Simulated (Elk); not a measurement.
# CrSe2: spin-resolved bands and density of states

Aim: the bands and densities of states of CrSe2 in the lowest state of several starts.

Calculated with Elk 11.2.3 (patched build); PBEsol with U = 4.40 eV, J = 0.90 eV on Cr d; all-electron APW+lo, Dirac cores, scalar-relativistic bands.

**1. The structure**

The structure is trigonal, space group P-3m1 (No. 164). The conventional cell has a = 3.528 Å, b = 3.528 Å, c = 5.773 Å, α = 90.00°, β = 90.00°, γ = 120.00°. Cr has 6 Se at 2.49 Å nearest. Nearest to Se lie 3 Cr at 2.49 Å. Farther neighbours and most contacts between anions are not listed.

The cell comes from a database of computed structures and need not be the stable phase.

**2. The magnetic state**

Bands and densities of states are read from a converged potential, so the magnetic state comes first.

This is the lowest of the starts that converged (ferro +).

Moments are seeded by fields in the spheres (the last three columns under atoms), set against the wanted direction and reduced each loop.

elk.in reads:

```
tasks
  0
  33
  73

xctype
  22

rgkmax
  7.0

nempty
  8

swidth
  0.003

reducebf
  0.6

epsengy
  1e-05

maxscl
  100

lmaxi
  2

spinpol
  .true.

sppath
  './'

avec
  6.66707811846 0.00000000000 0.00000000000
  -3.33353905923 5.77385901953 0.00000000000
  0.00000000000 0.00000000000 10.90943968080

atoms
  2
  'Cr.in'
  1
  0.0000000000 0.0000000000 0.0000000000   0.000000 0.000000 -0.300000
  'Se.in'
  2
  0.6666666700 0.3333333300 0.7528510100   0.000000 0.000000 0.000000
  0.3333333300 0.6666666700 0.2471489900   0.000000 0.000000 0.000000

ngridk
  6 6 6

dft+u
  1 1
  1 2 0.161697 0.033074

plot3d
  0 0 0
  1 0 0
  0 1 0
  0 0 1
  18 18 29
```

Started as:

```sh
$ OMP_NUM_THREADS=4 elk
```

Numbers of over 12 decimals in the logs are rounded to 6 here.

What it wrote:

```text
Warning(init1): few empty states an atom for a second variation :    8.000000000
 they are its basis, with spin, DFT+U, afieldc (12 by default), in Hartree-Fock and RDMFT; 30 and more for pressures
Warning(gndstate): forces or DFT+U at lmaxo under 8 : 6
  [figures from our tests cut]: type lmaxo 8 and lmaxapw 10

--- INFO.OUT ---
┌─────────────────────────┐
│ Elk code version 11.2.3 │
└─────────────────────────┘

All units are atomic (Hartree, Bohr, etc.)

┌─────────────────────────────────────────────────┐
│ Ground-state run starting from atomic densities │
└─────────────────────────────────────────────────┘

Lattice vectors :
   6.667078118       0.000000000       0.000000000
  -3.333539059       5.773859020       0.000000000
   0.000000000       0.000000000       10.90943968

Species : 1 (Cr)
 parameters loaded from : Cr.in
 name : chromium
 nuclear charge    :   -24.00000000
 electronic charge :    24.00000000
 atomic mass :    94783.09202
 muffin-tin radius :    2.324810923
 number of radial points in muffin-tin :    993
 inner part over the whole radius :   0.9951229075E-02
 number on inner part of muffin-tin    :    699
 approximate nuclear radius :   0.6987106690E-04
 number of mesh points to nuclear radius :    329
 atomic positions (lattice), magnetic fields (Cartesian) :
  1 :   0.00000000  0.00000000  0.00000000    0.00000000  0.00000000 -0.30000000

Species : 2 (Se)
 parameters loaded from : Se.in
 name : selenium
 nuclear charge    :   -34.00000000
 electronic charge :    34.00000000
 atomic mass :    143935.2749
 muffin-tin radius :    2.324810923
 number of radial points in muffin-tin :    993
 inner part over the whole radius :   0.9911049340E-02
 number on inner part of muffin-tin    :    702
 approximate nuclear radius :   0.7785908700E-04
 number of mesh points to nuclear radius :    343
 atomic positions (lattice), magnetic fields (Cartesian) :
  1 :  -0.33333333  0.33333333 -0.24714899    0.00000000  0.00000000  0.00000000
  2 :   0.33333333 -0.33333333  0.24714899    0.00000000  0.00000000  0.00000000

Total number of atoms per unit cell :    3
Total muffin-tin volume :    157.8965993
 ratio of muffin-tin to unit cell volume :   0.3759833488

Spin treatment :
 spin-polarised
 global magnetic field (Cartesian) :    0.000000000       0.000000000       0.000000000
 collinear magnetisation in z-direction

Number of Bravais lattice symmetries :   24
Number of crystal symmetries         :   12
Crystal has inversion symmetry
Real symmetric eigensolver will be used

k-point grid :      6     6     6
k-point offset :    0.000000000       0.000000000       0.000000000
k-point set is reduced with full crystal symmetry group
Total number of k-points :       34

Muffin-tin radius times maximum |G+k| :    7.000000000
 using average radius
Maximum |G+k| for APW functions       :    3.010997553
Maximum (1/2)|G+k|²                   :    4.533053132
Maximum |G| for potential and density :    12.00000000
Constant for pseudocharge density :    7
 order of it for each species :   14  14
 order of it for pair densities of each species (exact exchange by exxq0 0: 14) :   10  10
Radial integration step length :    1

G-vector grid sizes :     27    27    42
Number of G-vectors :    12287

Maximum angular momentum used for
 APW functions            :    8
 outer part of muffin-tin :    6
 inner part of muffin-tin :    2

Number of empty states         :     24
Total number of valence states :     96
Total number of core states    :     46

Third-order local-orbitals added for an l without core states : T
Total number of local-orbitals :     63

Exchange-correlation functional :     22     0     0
 PBEsol, Phys. Rev. Lett. 100, 136406 (2008)
 gradient requirement :    1
 generalised gradient approximation (GGA)

DFT+U calculation
 fully localised limit (FLL)
 see Phys. Rev. B 52, R5467 (1995)
 species : 1 (Cr), l = 2, U =   0.16169700, J =   0.03307400

Smearing type :    3
 Fermi-Dirac
Smearing width :   0.3000000000E-02
Effective electronic temperature (K) :    947.3250744

Mixing type :    3
 Broyden mixing, J. Phys. A: Math. Gen. 17, L317 (1984)

Kohn-Sham potential initialised from atomic data

┌──────────────────────────────┐
│ Self-consistent loop started │
└──────────────────────────────┘

┌─────────────────┐
│ Loop number : 1 │
└─────────────────┘

Energies :
 Fermi                       :     0.145768
 sum of occupied eigenvalues :     -3432.3283752274
 electron kinetic            :      6027.3986016111
 core electron kinetic       :      5517.3945114400
 Coulomb                     :     -11714.739569783
 Coulomb potential           :     -9174.7976108340
 nuclear-nuclear             :     -749.65308635128
 electron-nuclear            :     -12771.732271070
 Hartree                     :      1806.6457876377
 Madelung                    :     -7127.3407643665
 xc potential                :     -284.85717798709
 xc effective B-field        :    -0.63139187157458E-01
 external B-field            :      0.000000
 exchange                    :     -214.67613680974
 correlation                 :     -5.040428
 DFT+U                       :     0.71829211156720E-01
 electron entropic           :    -0.30492443314690E-02
 total energy                :     -5906.9887532030
 (external B-field energy excluded from total)

Density of states at Fermi energy :    110.5585797
 (states/Hartree/unit cell)

Estimated indirect band gap :   0.8542772670E-03
 from k-point 30 to k-point 33
Estimated direct band gap   :   0.3259665840E-02
 at k-point 26

Charges :
 core                        :    46.00000000
 valence                     :    46.00000000
 interstitial                :    5.343479950
 muffin-tins (core leakage)
  species : 1 (Cr)
   atom 1                    :    21.25643258     ( -0.2216336217E-06)
  species : 2 (Se)
   atom 1                    :    32.70004373     (  0.9756461419E-04)
   atom 2                    :    32.70004373     (  0.9756461419E-04)
 total in muffin-tins        :    86.65652005
 total calculated charge     :    91.99912895
 total charge                :    92.00000000
 error                       :   0.8710470951E-03

Moments :
 interstitial                :   0.2281011666
 muffin-tins
  species : 1 (Cr)
   atom 1                    :    1.699947033
  species : 2 (Se)
   atom 1                    :  -0.2491818264E-01
   atom 2                    :  -0.2491818264E-01
 total in muffin-tins        :    1.650110667
 total moment                :    1.878211834

[... earlier loops left out ...]

┌──────────────────┐
│ Loop number : 36 │
└──────────────────┘

Energies :
 Fermi                       :     0.178943
 sum of occupied eigenvalues :     -3424.1221282565
 electron kinetic            :      6034.4435634231
 core electron kinetic       :      5517.2542325136
 Coulomb                     :     -11721.076173151
 Coulomb potential           :     -9169.3602802042
 nuclear-nuclear             :     -749.65308635128
 electron-nuclear            :     -12790.047849010
 Hartree                     :      1818.6247622107
 Madelung                    :     -7136.3960330489
 xc potential                :     -289.03137055760
 xc effective B-field        :    -0.174041
 external B-field            :      0.000000
 exchange                    :     -215.47055514452
 correlation                 :     -5.042216
 DFT+U                       :     0.179823
 electron entropic           :    -0.12114515530460E-02
 total energy                :     -5906.9667691691
 (external B-field energy excluded from total)

Density of states at Fermi energy :    41.20824171
 (states/Hartree/unit cell)

Estimated indirect band gap :   0.1730013886E-02
 from k-point 30 to k-point 22
Estimated direct band gap   :   0.5465244567E-02
 at k-point 22

Charges :
 core                        :    46.00000000
 valence                     :    46.00000000
 interstitial                :    4.910392208
 muffin-tins (core leakage)
  species : 1 (Cr)
   atom 1                    :    22.55286003     ( -0.2216364372E-06)
  species : 2 (Se)
   atom 1                    :    32.26837388     (  0.9628782488E-04)
   atom 2                    :    32.26837388     (  0.9628782488E-04)
 total in muffin-tins        :    87.08960779
 total calculated charge     :    91.99910805
 total charge                :    92.00000000
 error                       :   0.8919481698E-03

Moments :
 interstitial                :   0.1244087670
 muffin-tins
  species : 1 (Cr)
   atom 1                    :    2.865206223
  species : 2 (Se)
   atom 1                    :  -0.1556383407
   atom 2                    :  -0.1556383407
 total in muffin-tins        :    2.553929542
 total moment                :    2.678338309

┌──────────────────────────────┐
│ Self-consistent loop stopped │
└──────────────────────────────┘

Warning : forces or DFT+U at lmaxo under 8 : 6

Wrote STATE.OUT
```

The job ended after 2.3 min (4 threads of Arm Neoverse V1, shared host; peak memory 0.36 GiB).

Spin moment in the muffin-tin sphere by atom:

```csv
atom,spin moment in the muffin-tin sphere (μB)
Cr1,2.87
Se2,-0.16
Se3,-0.16
```

This step gave:

| Quantity | Value |
| --- | --- |
| density of states at the Fermi level | 1.514 states/eV/cell |
| moment between the spheres | 0.1244 μB |
| magnetization | 2.678 μB |
| final state | ferromagnetic |

**3. Levels along a path and on the mesh**

The potential is kept. Point names follow a standard table for this cell's lattice and can differ from other conventions. The density of states is interpolated from the levels on the mesh (so its value at the Fermi level can differ from the smeared one of the ground-state run), and the bands are solved anew along a path of special points.

Changes to elk.in since step 2:

```diff
@@ -1,5 +1,5 @@
 tasks
-  0
-  33
-  73
+  10
+  20
+  15
 
@@ -44,3 +44,3 @@
   1
-  0.0000000000 0.0000000000 0.0000000000   0.000000 0.000000 -0.300000
+  0.0000000000 0.0000000000 0.0000000000   0.000000 0.000000 -0.000300
   'Se.in'
@@ -57,7 +57,14 @@
 
-plot3d
-  0 0 0
-  1 0 0
-  0 1 0
-  0 0 1
-  18 18 29
+wplot
+  300 60 1
+  -0.35000 0.25000
+
+plot1d
+  7 84
+  0.00000000 0.00000000 0.00000000
+  0.50000000 0.00000000 0.00000000
+  0.33333333 0.33333333 0.00000000
+  0.00000000 0.00000000 0.00000000
+  0.00000000 0.00000000 0.50000000
+  0.50000000 0.00000000 0.50000000
+  0.33333333 0.33333333 0.50000000
```

Started as:

```sh
$ OMP_NUM_THREADS=4 elk
```

What it wrote:

```text
┌─────────────────────────────────┐
│ Elk code version 11.2.3 started │
└─────────────────────────────────┘

Info(readinput): the functional depends on the density's gradient
 muffin-tin radial points multiplied by    2.00000
 (not where nrmtscf is given)

┌───────────────────┐
│ Current task : 10 │
└───────────────────┘
Info(checkmt): changed muffin-tin radius of species 1 (Cr) from   2.4000 to   2.3248
Info(checkmt): changed muffin-tin radius of species 2 (Se) from   2.4000 to   2.3248

Info(writedos):
 Total density of states written to TDOS.OUT

 Partial density of states written to PDOS_Sss_Aaaaa.OUT
 for all species and atoms

 Spin-quantisation axis :    0.000000000       0.000000000       1.000000000

 Eigenvalues of a random matrix symmetrised with the site
 symmetries in the Yₗₘ basis written to ELMIREP.OUT for all
 species and atoms. Degenerate eigenvalues correspond to
 irreducible representations of each site symmetry group

 Interstitial density of states written to IDOS.OUT

 Fermi energy is at zero in plots

 DOS units are states/Hartree/unit cell

┌───────────────────┐
│ Current task : 20 │
└───────────────────┘

Info(bandstr):
 Band structure plot written to BAND.OUT

 Fermi energy is at zero in plot

 Vertex location lines written to BANDLINES.OUT

┌───────────────────┐
│ Current task : 15 │
└───────────────────┘

Warning(init1): few empty states an atom for a second variation :    8.000000000
 they are its basis, with spin, DFT+U, afieldc (12 by default), in Hartree-Fock and RDMFT; 30 and more for pressures

Info(writelsj):
 muffin-tin L, S and J expectation values written to LSJ.OUT

┌──────────────────┐
│ Elk code stopped │
└──────────────────┘
```

The job ended after 24 s (4 threads; peak memory 0.3 GiB; 74 s of CPU time).

Electronic bands along the path, in eV, zero at the Fermi level; # counts the bands kept:

```
          point     #6     #7     #8     #9    #16    #17    #18    #19
              Γ  -1.52   1.06   1.06   1.20  -1.45   0.94   0.94   1.05
0.47 of the way  -1.76  -0.73   0.29   0.31  -1.91  -1.46  -0.18   0.27
              M  -1.40  -1.32  -1.13  -0.96  -2.25  -1.70  -1.33  -1.15
        halfway  -2.16  -1.55  -1.06  -0.46  -2.31  -2.20  -1.64  -1.56
              K  -1.96  -1.84  -0.66  -0.66  -3.29  -1.91  -1.84  -1.84
0.53 of the way  -1.83  -0.84  -0.66   0.78  -2.36  -1.70  -0.79   0.15
              Γ  -1.52   1.06   1.06   1.20  -1.45   0.94   0.94   1.05
        halfway  -1.52   0.24   0.95   0.95  -1.41  -0.22   0.82   0.82
              A  -1.53  -0.65   0.84   0.84  -1.38  -1.38   0.71   0.71
0.47 of the way  -1.61  -0.58   0.15   0.45  -1.45  -1.43  -0.67  -0.20
              L  -1.38  -1.23  -0.76  -0.58  -1.62  -1.61  -0.75  -0.60
        halfway  -1.46  -1.39  -1.01  -0.89  -2.27  -2.11  -1.13  -0.81
              H  -1.56  -1.56  -1.17  -1.17  -3.49  -2.72  -1.04  -1.04
```

The density of states has structure finer than the step of the table below, so its rows give means over 0.5 eV, whole bins alone (the curve runs from -9.52 to 6.75 eV). Peaks (eV: height): up -3.16: 2.56, -2.45: 2.87, -2.12: 3.20, -1.58: 3.18; down -1.63: 2.24, -1.03: 2.03, 3.70: 3.75, 4.63: 3.88; Cr1 d up -2.12: 1.36, -1.58: 1.90, 2.45: 1.18, 3.16: 1.29; Cr1 d down -1.47: 0.445, 3.05: 1.26, 3.70: 2.63, 4.63: 2.89; Se2 p up -2.45: 0.431, -2.12: 0.495, -0.71: 0.363, 3.21: 0.413.

The density of states by energy, zero at the Fermi level; means over each step; values in states/eV/cell:

```
energy (eV)       up     down  Cr1 d up  Cr1 d down  Se2 p up  Se2 p down
       -6.0        0        0         0           0         0           0
       -5.5  0.00829        0   0.00132           0   0.00136           0
       -5.0    0.600  0.00332     0.109      1.0e-4    0.0980      7.0e-4
       -4.5     1.28    0.487     0.265      0.0159     0.206       0.104
       -4.0     1.28     1.60     0.259      0.0565     0.219       0.350
       -3.5     1.17     1.06     0.416      0.0493     0.160       0.238
       -3.0     1.49    0.596     0.714      0.0411     0.166       0.135
       -2.5     1.82     1.05     0.832      0.0795     0.256       0.251
       -2.0     2.70     1.56      1.26       0.189     0.381       0.384
       -1.5     2.37     1.97      1.42       0.363     0.234       0.487
       -1.0     1.88     1.84     0.804       0.216     0.300       0.499
       -0.5     1.59     1.00     0.501      0.0812     0.321       0.291
        0.0    0.942    0.541     0.249      0.0344     0.218       0.168
        0.5    0.697    0.270     0.110      0.0106     0.200      0.0905
        1.0    0.183   0.0242    0.0119      3.4e-4    0.0609     0.00864
        1.5   7.3e-6        0         0           0    6.9e-7           0
        2.0   0.0909        0    0.0544           0   0.00694           0
        2.5     1.64    0.216     0.899       0.129     0.169     0.00368
        3.0     1.84     1.43     0.933       0.932     0.273      0.0268
        3.5    0.434     2.17     0.204        1.51    0.0791      0.0754
        4.0        0     2.46         0        1.71         0       0.109
        4.5        0     3.13         0        2.29         0       0.191
        5.0        0    0.598         0       0.449         0      0.0378
        5.5  0.00671   1.1e-5    1.0e-4           0    1.0e-4           0
        6.0    0.187   0.0228   0.00468      8.7e-4   0.00482      3.4e-4
```

**4. Summary of results**

```yaml
state: ferromagnetic
largest_moment: 2.87 μB
```

In words: Right at the Fermi level (the table gives means over its steps) the density of states is 0.89 states/eV a cell for spin up and 0.53 for spin down. Within the window shown, the centres of the Cr1 d states of the two spins lie 4.1 eV apart, a rough measure of the splitting of the spins, to which the U adds. The state is the lowest of the starts that converged; no opposed start was among them. These are Kohn–Sham levels without spin–orbit coupling. The net moment is no whole number, as in a metal, where a U can create or inflate moments that the crystal lacks. With a GGA and lmaxo under 10 this build's totals carry angular errors that reach some ten meV an atom in oxides, so smaller differences are in doubt.

[Logs and program files are shortened in this print: banners, set-up blocks, solver, clock and traceback lines can be left out without a mark of their own.]

[Logs are printed without paths, hosts, clocks, repeated set-up lines and the standing remarks that a program may print on its own settings, such as how far it seeks lower states.]

[Hosts, paths, dates, database ids (printed as entryN), source tags and the programs' standing remarks are cut or masked in the printed files.]

[Where a cell is said to come from a database of computed structures, the database is the Materials Project.]
